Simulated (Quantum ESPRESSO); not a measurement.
# Angle-resolved view of monolayer AsP, part 9 of 10

Wanted: the bands by layer, the work function or ionisation potential, and valence spectra of monolayer AsP.

Quantum ESPRESSO 7.5; DFT, PBEsol, plane waves, ultrasoft GBRV pseudopotentials, scalar-relativistic (the session's first sound run).

So far, work function, upper face (eV): step 5 (planar potential and vacuum level) 4.08; step 9 (with spin–orbit coupling: planar potential) 4.09.

## 11. Constant-energy maps: self-consistent run

This step: DFT, PBEsol, plane waves, ultrasoft GBRV pseudopotentials, scalar-relativistic (Quantum ESPRESSO 7.5).

Analysers record intensity over the zone at fixed energy, so the same weights are taken on a square grid of wave vectors.

Contents of scf.in:

```
&control
  calculation = 'scf'
  prefix = 'pes'
  outdir = './tmp'
  pseudo_dir = './pp'
  tprnfor = .true.
/
&system
  ibrav = 0
  nat = 4
  ntyp = 2
  ecutwfc = 40.0
  ecutrho = 200.0
  occupations = 'smearing'
  nbnd = 18
  smearing = 'fd'
  degauss = 0.00147
/
&electrons
  conv_thr = 2.4e-08
  mixing_beta = 0.3
  electron_maxstep = 120
  mixing_mode = 'local-TF'
/
ATOMIC_SPECIES
As 74.9216 as_pbesol_v1.uspp.F.UPF
P 30.9738 p_pbesol_v1.5.uspp.F.UPF
CELL_PARAMETERS angstrom
 3.533774660 0.000000000 0.000000000
 0.000000000 4.118284280 0.000000000
 0.000000000 0.000000000 17.386144490
ATOMIC_POSITIONS crystal
As 0.000000000 0.381617400 0.570269050
P 0.500000000 -0.002217680 0.562076740
P 0.500000000 0.905122520 0.437923330
As 0.000000000 0.521287880 0.429730890
K_POINTS automatic
8 6 1 0 0 0
```

Started as:

```
$ OMP_NUM_THREADS=1 mpirun -n 4 pw.x -nk 4 -in scf.in > scf.out
```

Output:

```text
[banner, memory and clock lines left out]
Program PWSCF v.7.5 starts

          URL

     Message from routine setup:
     using ibrav=0 with symmetry is DISCOURAGED, use correct ibrav instead

     G-vector sticks info

     bravais-lattice index     =            0
     lattice parameter (alat)  =       6.6779  a.u.
     unit-cell volume          =    1707.4778 (a.u.)^3
     number of atoms/cell      =            4
     number of atomic types    =            2
     number of electrons       =        20.00
     number of Kohn-Sham states=           18
     kinetic-energy cutoff     =      40.0000  Ry
     charge density cutoff     =     200.0000  Ry
     scf convergence threshold =      2.4E-08
     mixing beta               =       0.3000
     number of iterations used =            8  local-TF  mixing
     Exchange-correlation= SLA  PW   PSX  PSC
                           (   1   4  10   8   0   0   0)

     celldm(1)=   6.677866  celldm(2)=   0.000000  celldm(3)=   0.000000
     celldm(4)=   0.000000  celldm(5)=   0.000000  celldm(6)=   0.000000

     crystal axes: (cart. coord. in units of alat)
               a(1) = (   1.000000   0.000000   0.000000 )
               a(2) = (   0.000000   1.165407   0.000000 )
               a(3) = (   0.000000   0.000000   4.919992 )

     reciprocal axes: (cart. coord. in units 2 pi/alat)
               b(1) = (  1.000000  0.000000  0.000000 )
               b(2) = (  0.000000  0.858070  0.000000 )
               b(3) = (  0.000000  0.000000  0.203252 )

     PseudoPot. # 1 for As read from file:
     ./pp/as_pbesol_v1.uspp.F.UPF
     Pseudo is Ultrasoft + core correction, Zval =  5.0
     Generated by new atomic code, or converted to UPF format
     Using radial grid of  875 points,  6 beta functions with:
                l(1) =   0
                l(2) =   0
                l(3) =   1
                l(4) =   1
                l(5) =   2
                l(6) =   2
     Q(r) pseudized with  8 coefficients,  rinner =    1.300   1.300   1.300
                                                       1.300   1.300

     PseudoPot. # 2 for P  read from file:
     ./pp/p_pbesol_v1.5.uspp.F.UPF
     Pseudo is Ultrasoft + core correction, Zval =  5.0
     Generated by new atomic code, or converted to UPF format
     Using radial grid of  903 points,  6 beta functions with:
                l(1) =   0
                l(2) =   0
                l(3) =   1
                l(4) =   1
                l(5) =   2
                l(6) =   2
     Q(r) pseudized with  8 coefficients,  rinner =    1.300   1.300   1.300
                                                       1.300   1.300

     atomic species   valence    mass     pseudopotential
     As                5.00    74.92160     As( 1.00)
     P                 5.00    30.97380     P ( 1.00)

      2 Sym. Ops. (no inversion) found

   Cartesian axes

     site n.     atom                  positions (alat units)
         1        As     tau(   1) = (   0.0000000   0.4447394   2.8057194  )
         2        P      tau(   2) = (   0.5000000  -0.0025845   2.7654133  )
         3        P      tau(   3) = (   0.5000000   1.0548358   2.1545795  )
         4        As     tau(   4) = (   0.0000000   0.6075123   2.1142727  )

     number of k points=    20  Fermi-Dirac smearing, width (Ry)=  0.0015
                       cart. coord. in units 2pi/alat
        k(    1) = (   0.0000000   0.0000000   0.0000000), wk =   0.0416667
        k(    2) = (   0.0000000   0.1430116   0.0000000), wk =   0.0833333
        k(    3) = (   0.0000000   0.2860232   0.0000000), wk =   0.0833333
        k(    4) = (   0.0000000  -0.4290348   0.0000000), wk =   0.0416667
        k(    5) = (   0.1250000   0.0000000   0.0000000), wk =   0.0833333
        k(    6) = (   0.1250000   0.1430116   0.0000000), wk =   0.1666667
        k(    7) = (   0.1250000   0.2860232   0.0000000), wk =   0.1666667
        k(    8) = (   0.1250000  -0.4290348   0.0000000), wk =   0.0833333
        k(    9) = (   0.2500000   0.0000000   0.0000000), wk =   0.0833333
        k(   10) = (   0.2500000   0.1430116   0.0000000), wk =   0.1666667
        k(   11) = (   0.2500000   0.2860232   0.0000000), wk =   0.1666667
        k(   12) = (   0.2500000  -0.4290348   0.0000000), wk =   0.0833333
        k(   13) = (   0.3750000   0.0000000   0.0000000), wk =   0.0833333
        k(   14) = (   0.3750000   0.1430116   0.0000000), wk =   0.1666667
        k(   15) = (   0.3750000   0.2860232   0.0000000), wk =   0.1666667
        k(   16) = (   0.3750000  -0.4290348   0.0000000), wk =   0.0833333
        k(   17) = (  -0.5000000   0.0000000   0.0000000), wk =   0.0416667
        k(   18) = (  -0.5000000   0.1430116   0.0000000), wk =   0.0833333
        k(   19) = (  -0.5000000   0.2860232   0.0000000), wk =   0.0833333
        k(   20) = (  -0.5000000  -0.4290348   0.0000000), wk =   0.0416667

     Dense  grid:    81511 G-vectors     FFT dimensions: (  32,  36, 150)

     Smooth grid:    58393 G-vectors     FFT dimensions: (  27,  32, 135)

     Initial potential from superposition of free atoms

     starting charge      19.9992, renormalised to      20.0000

     negative rho (up, down):  1.230E-04 0.000E+00
     Starting wfcs are   16 randomized atomic wfcs +    2 random wfcs

     per-process dynamical memory:    63.7 Mb

     Self-consistent Calculation

     iteration #  1     ecut=    40.00 Ry     beta= 0.30
     Davidson diagonalization with overlap
     ethr =  1.00E-02,  avg # of iterations =  5.4

     Threshold (ethr) on eigenvalues was too large:
     Diagonalizing with lowered threshold

     Davidson diagonalization with overlap
     ethr =  3.03E-04,  avg # of iterations =  4.4

     negative rho (up, down):  2.395E-06 0.000E+00

     total energy              =    -110.89439221 Ry
     estimated scf accuracy    <       0.06255430 Ry

     iteration #  2     ecut=    40.00 Ry     beta= 0.30
     Davidson diagonalization with overlap
     ethr =  3.13E-04,  avg # of iterations =  1.1

     total energy              =    -110.88203245 Ry
     estimated scf accuracy    <       0.03948489 Ry

     iteration #  3     ecut=    40.00 Ry     beta= 0.30
     Davidson diagonalization with overlap
     ethr =  1.97E-04,  avg # of iterations =  3.8

     total energy              =    -110.88547413 Ry
     estimated scf accuracy    <       0.00357907 Ry

     iteration #  4     ecut=    40.00 Ry     beta= 0.30
     Davidson diagonalization with overlap
     ethr =  1.79E-05,  avg # of iterations =  5.7

     total energy              =    -110.88509610 Ry
     estimated scf accuracy    <       0.00256726 Ry

     iteration #  5     ecut=    40.00 Ry     beta= 0.30
     Davidson diagonalization with overlap
     ethr =  1.28E-05,  avg # of iterations =  4.8

     total energy              =    -110.88516293 Ry
     estimated scf accuracy    <       0.00099491 Ry

     iteration #  6     ecut=    40.00 Ry     beta= 0.30
     Davidson diagonalization with overlap
     ethr =  4.97E-06,  avg # of iterations =  3.0

     total energy              =    -110.88491657 Ry
     estimated scf accuracy    <       0.00062256 Ry

     iteration #  7     ecut=    40.00 Ry     beta= 0.30
     Davidson diagonalization with overlap
     ethr =  3.11E-06,  avg # of iterations =  6.8

     negative rho (up, down):  3.626E-06 0.000E+00

     total energy              =    -110.88497866 Ry
     estimated scf accuracy    <       0.00020931 Ry

     iteration #  8     ecut=    40.00 Ry     beta= 0.30
     Davidson diagonalization with overlap
     ethr =  1.05E-06,  avg # of iterations =  4.7

     negative rho (up, down):  1.417E-03 0.000E+00

     total energy              =    -110.88509029 Ry
     estimated scf accuracy    <       0.00008851 Ry

     iteration #  9     ecut=    40.00 Ry     beta= 0.30
     Davidson diagonalization with overlap
     ethr =  4.43E-07,  avg # of iterations =  5.0

     negative rho (up, down):  1.333E-04 0.000E+00

     total energy              =    -110.88512779 Ry
     estimated scf accuracy    <       0.00001472 Ry

     iteration # 10     ecut=    40.00 Ry     beta= 0.30
     Davidson diagonalization with overlap
     ethr =  7.36E-08,  avg # of iterations =  7.2

     negative rho (up, down):  2.977E-04 0.000E+00

     total energy              =    -110.88513922 Ry
     estimated scf accuracy    <       0.00000089 Ry

     iteration # 11     ecut=    40.00 Ry     beta= 0.30
     Davidson diagonalization with overlap
     ethr =  4.44E-09,  avg # of iterations =  5.2

     negative rho (up, down):  2.783E-04 0.000E+00

     total energy              =    -110.88514026 Ry
     estimated scf accuracy    <       0.00000009 Ry

     iteration # 12     ecut=    40.00 Ry     beta= 0.30
     Davidson diagonalization with overlap
     ethr =  4.66E-10,  avg # of iterations =  4.0

     negative rho (up, down):  2.871E-04 0.000E+00

     total energy              =    -110.88514037 Ry
     estimated scf accuracy    <       0.00000003 Ry

     iteration # 13     ecut=    40.00 Ry     beta= 0.30
     Davidson diagonalization with overlap
     ethr =  1.38E-10,  avg # of iterations =  3.5

     negative rho (up, down):  2.907E-04 0.000E+00

     End of self-consistent calculation

          k = 0.0000 0.0000 0.0000 (  7325 PWs)   bands (ev):

   -15.7908 -13.1590  -9.5139  -6.1115  -5.5665  -5.3343  -4.4908  -2.9420
    -2.5447  -0.7295  -0.4548   0.7771   1.9216   2.9596   3.1474   3.6949
     4.2541   5.2444

          k = 0.0000 0.1430 0.0000 (  7316 PWs)   bands (ev):

   -15.5985 -13.1487 -10.0415  -7.0833  -5.5611  -4.4410  -4.3112  -2.4977
    -1.9006  -1.5650   0.0725   1.1372   1.6310   2.2419   3.3728   3.9858
     4.1978   4.4755

          k = 0.0000 0.2860 0.0000 (  7302 PWs)   bands (ev):

   -15.0440 -13.4159 -10.5310  -8.5938  -5.0683  -3.8158  -3.1753  -2.5753
    -2.5399  -0.3639   0.3026   0.8055   1.3957   2.0484   2.6580   3.4518
     4.0827   4.7915

          k = 0.0000-0.4290 0.0000 (  7284 PWs)   bands (ev):

   -14.3060 -14.1180 -10.2904  -9.5285  -4.4152  -3.8228  -3.3252  -2.8316
    -1.5332  -1.0698   0.6864   1.2507   1.4789   1.6483   2.2403   2.3935
     5.1631   5.3209

          k = 0.1250 0.0000 0.0000 (  7293 PWs)   bands (ev):

   -15.6254 -12.9884  -9.8175  -6.0859  -6.0209  -5.1759  -4.7910  -2.8079
    -2.7775  -0.9362  -0.2889   1.7187   2.2852   2.4746   3.3260   3.8861
     4.4311   4.4946

          k = 0.1250 0.1430 0.0000 (  7296 PWs)   bands (ev):

   -15.4349 -12.9839 -10.1809  -7.1302  -5.6244  -5.4642  -3.5326  -3.4834
    -1.7831  -1.3884   0.2060   1.1974   1.9189   2.9629   3.2943   3.5529
     4.1412   4.6381

          k = 0.1250 0.2860 0.0000 (  7306 PWs)   bands (ev):

   -14.8860 -13.2677 -10.5049  -8.5357  -5.3254  -4.8662  -3.8108  -2.8794
    -1.8704  -1.2503   0.9545   1.1867   1.6460   2.3635   3.4029   3.5399
     4.2559   4.8459

          k = 0.1250-0.4290 0.0000 (  7284 PWs)   bands (ev):

   -14.1575 -13.9685 -10.2251  -9.4338  -4.7374  -4.3944  -4.1787  -3.6885
    -1.3438  -1.1298   0.8971   1.2697   1.7218   2.2586   3.2861   3.2925
     5.2181   5.4918

          k = 0.2500 0.0000 0.0000 (  7273 PWs)   bands (ev):

[...]
4.4079   4.4837

          k = 0.2500 0.1430 0.0000 (  7273 PWs)   bands (ev):

[...]
4.3985   4.6041

          k = 0.2500 0.2860 0.0000 (  7306 PWs)   bands (ev):

[...]
4.8279   5.2914

          k = 0.2500-0.4290 0.0000 (  7296 PWs)   bands (ev):

[...]
5.0796   5.2865

          k = 0.3750 0.0000 0.0000 (  7292 PWs)   bands (ev):

[...]
4.7173   5.3295

          k = 0.3750 0.1430 0.0000 (  7277 PWs)   bands (ev):

[...]
4.7261   5.0002

          k = 0.3750 0.2860 0.0000 (  7285 PWs)   bands (ev):

[...]
5.2769   6.0309

          k = 0.3750-0.4290 0.0000 (  7316 PWs)   bands (ev):

[...]
6.3113   6.4983

          k =-0.5000 0.0000 0.0000 (  7278 PWs)   bands (ev):

   -13.2848 -13.2273 -10.8290 -10.0497  -5.0181  -4.0506  -3.4086  -3.2318
    -2.9212  -2.3041   0.5228   0.5566   0.6095   0.7429   1.8016   2.3986
     5.5434   6.0118

          k =-0.5000 0.1430 0.0000 (  7272 PWs)   bands (ev):

   -13.1683 -13.0962 -10.7755  -9.9808  -5.5295  -5.1034  -4.1287  -3.8550
    -2.6053  -2.3526   0.6516   0.7492   1.8202   2.4408   2.7342   2.8132
     5.0041   5.5427

          k =-0.5000 0.2860 0.0000 (  7312 PWs)   bands (ev):

   -12.8993 -12.7835 -10.7093  -9.8858  -6.2885  -6.2633  -5.0515  -4.8198
    -2.8158  -2.6482   1.6100   2.0561   3.0234   3.1846   4.3801   4.5933
     5.2743   5.7371

          k =-0.5000-0.4290 0.0000 (  7324 PWs)   bands (ev):

   -12.7392 -12.5869 -10.7204  -9.8851  -6.6116  -6.4029  -5.6856  -5.3802
    -2.8670  -2.5401   1.4318   1.9877   3.9331   4.1162   5.2056   5.6043
     5.8805   6.5562

     the Fermi energy is    -0.3652 ev

!    total energy              =    -110.88514039 Ry
     estimated scf accuracy    <          2.3E-09 Ry
     smearing contrib. (-TS)   =      -0.00010134 Ry
     internal energy E=F+TS    =    -110.88503905 Ry

     The total energy is F=E-TS. E is the sum of the following terms:
     one-electron contribution =    -278.52577118 Ry
     hartree contribution      =     143.70105582 Ry
     xc contribution           =     -74.21820026 Ry
     ewald contribution        =      98.15787658 Ry

     convergence has been achieved in  13 iterations

     negative rho (up, down):  2.907E-04 0.000E+00

     Forces acting on atoms (cartesian axes, Ry/au):

     atom    1 type  1   force =     0.00000000    0.00093878    0.00083619
     atom    2 type  2   force =     0.00000000   -0.00072278    0.00089823
     atom    3 type  2   force =     0.00000000    0.00071948   -0.00089813
     atom    4 type  1   force =     0.00000000   -0.00093548   -0.00083629

     Total force =     0.002410     Total SCF correction =     0.000027

     XML data file, charge density, pseudopotentials, collected wavefunctions

                                        0.00s GPU  (     415 calls)
```

It took 23 s on 4 MPI ranks of Arm Neoverse V2, shared host; 92 s of CPU time.

Numbers from this step:

* free energy: -1508.6692 eV
* Fermi energy: -0.3652 eV

(Continued in part 10 of 10.)

[Logs are printed without paths, hosts, clocks, repeated set-up lines and the standing remarks that a program may print on its own settings, such as how far it seeks lower states.]

[Hosts, paths, dates, database ids (printed as entryN), source tags and the programs' standing remarks are cut or masked in the printed files.]

[Maps of the electrostatic potential energy from the unnamed code leave out the sawtooth potential of an applied field or a dipole correction, so their vacuum need not be flat; work functions include it.]
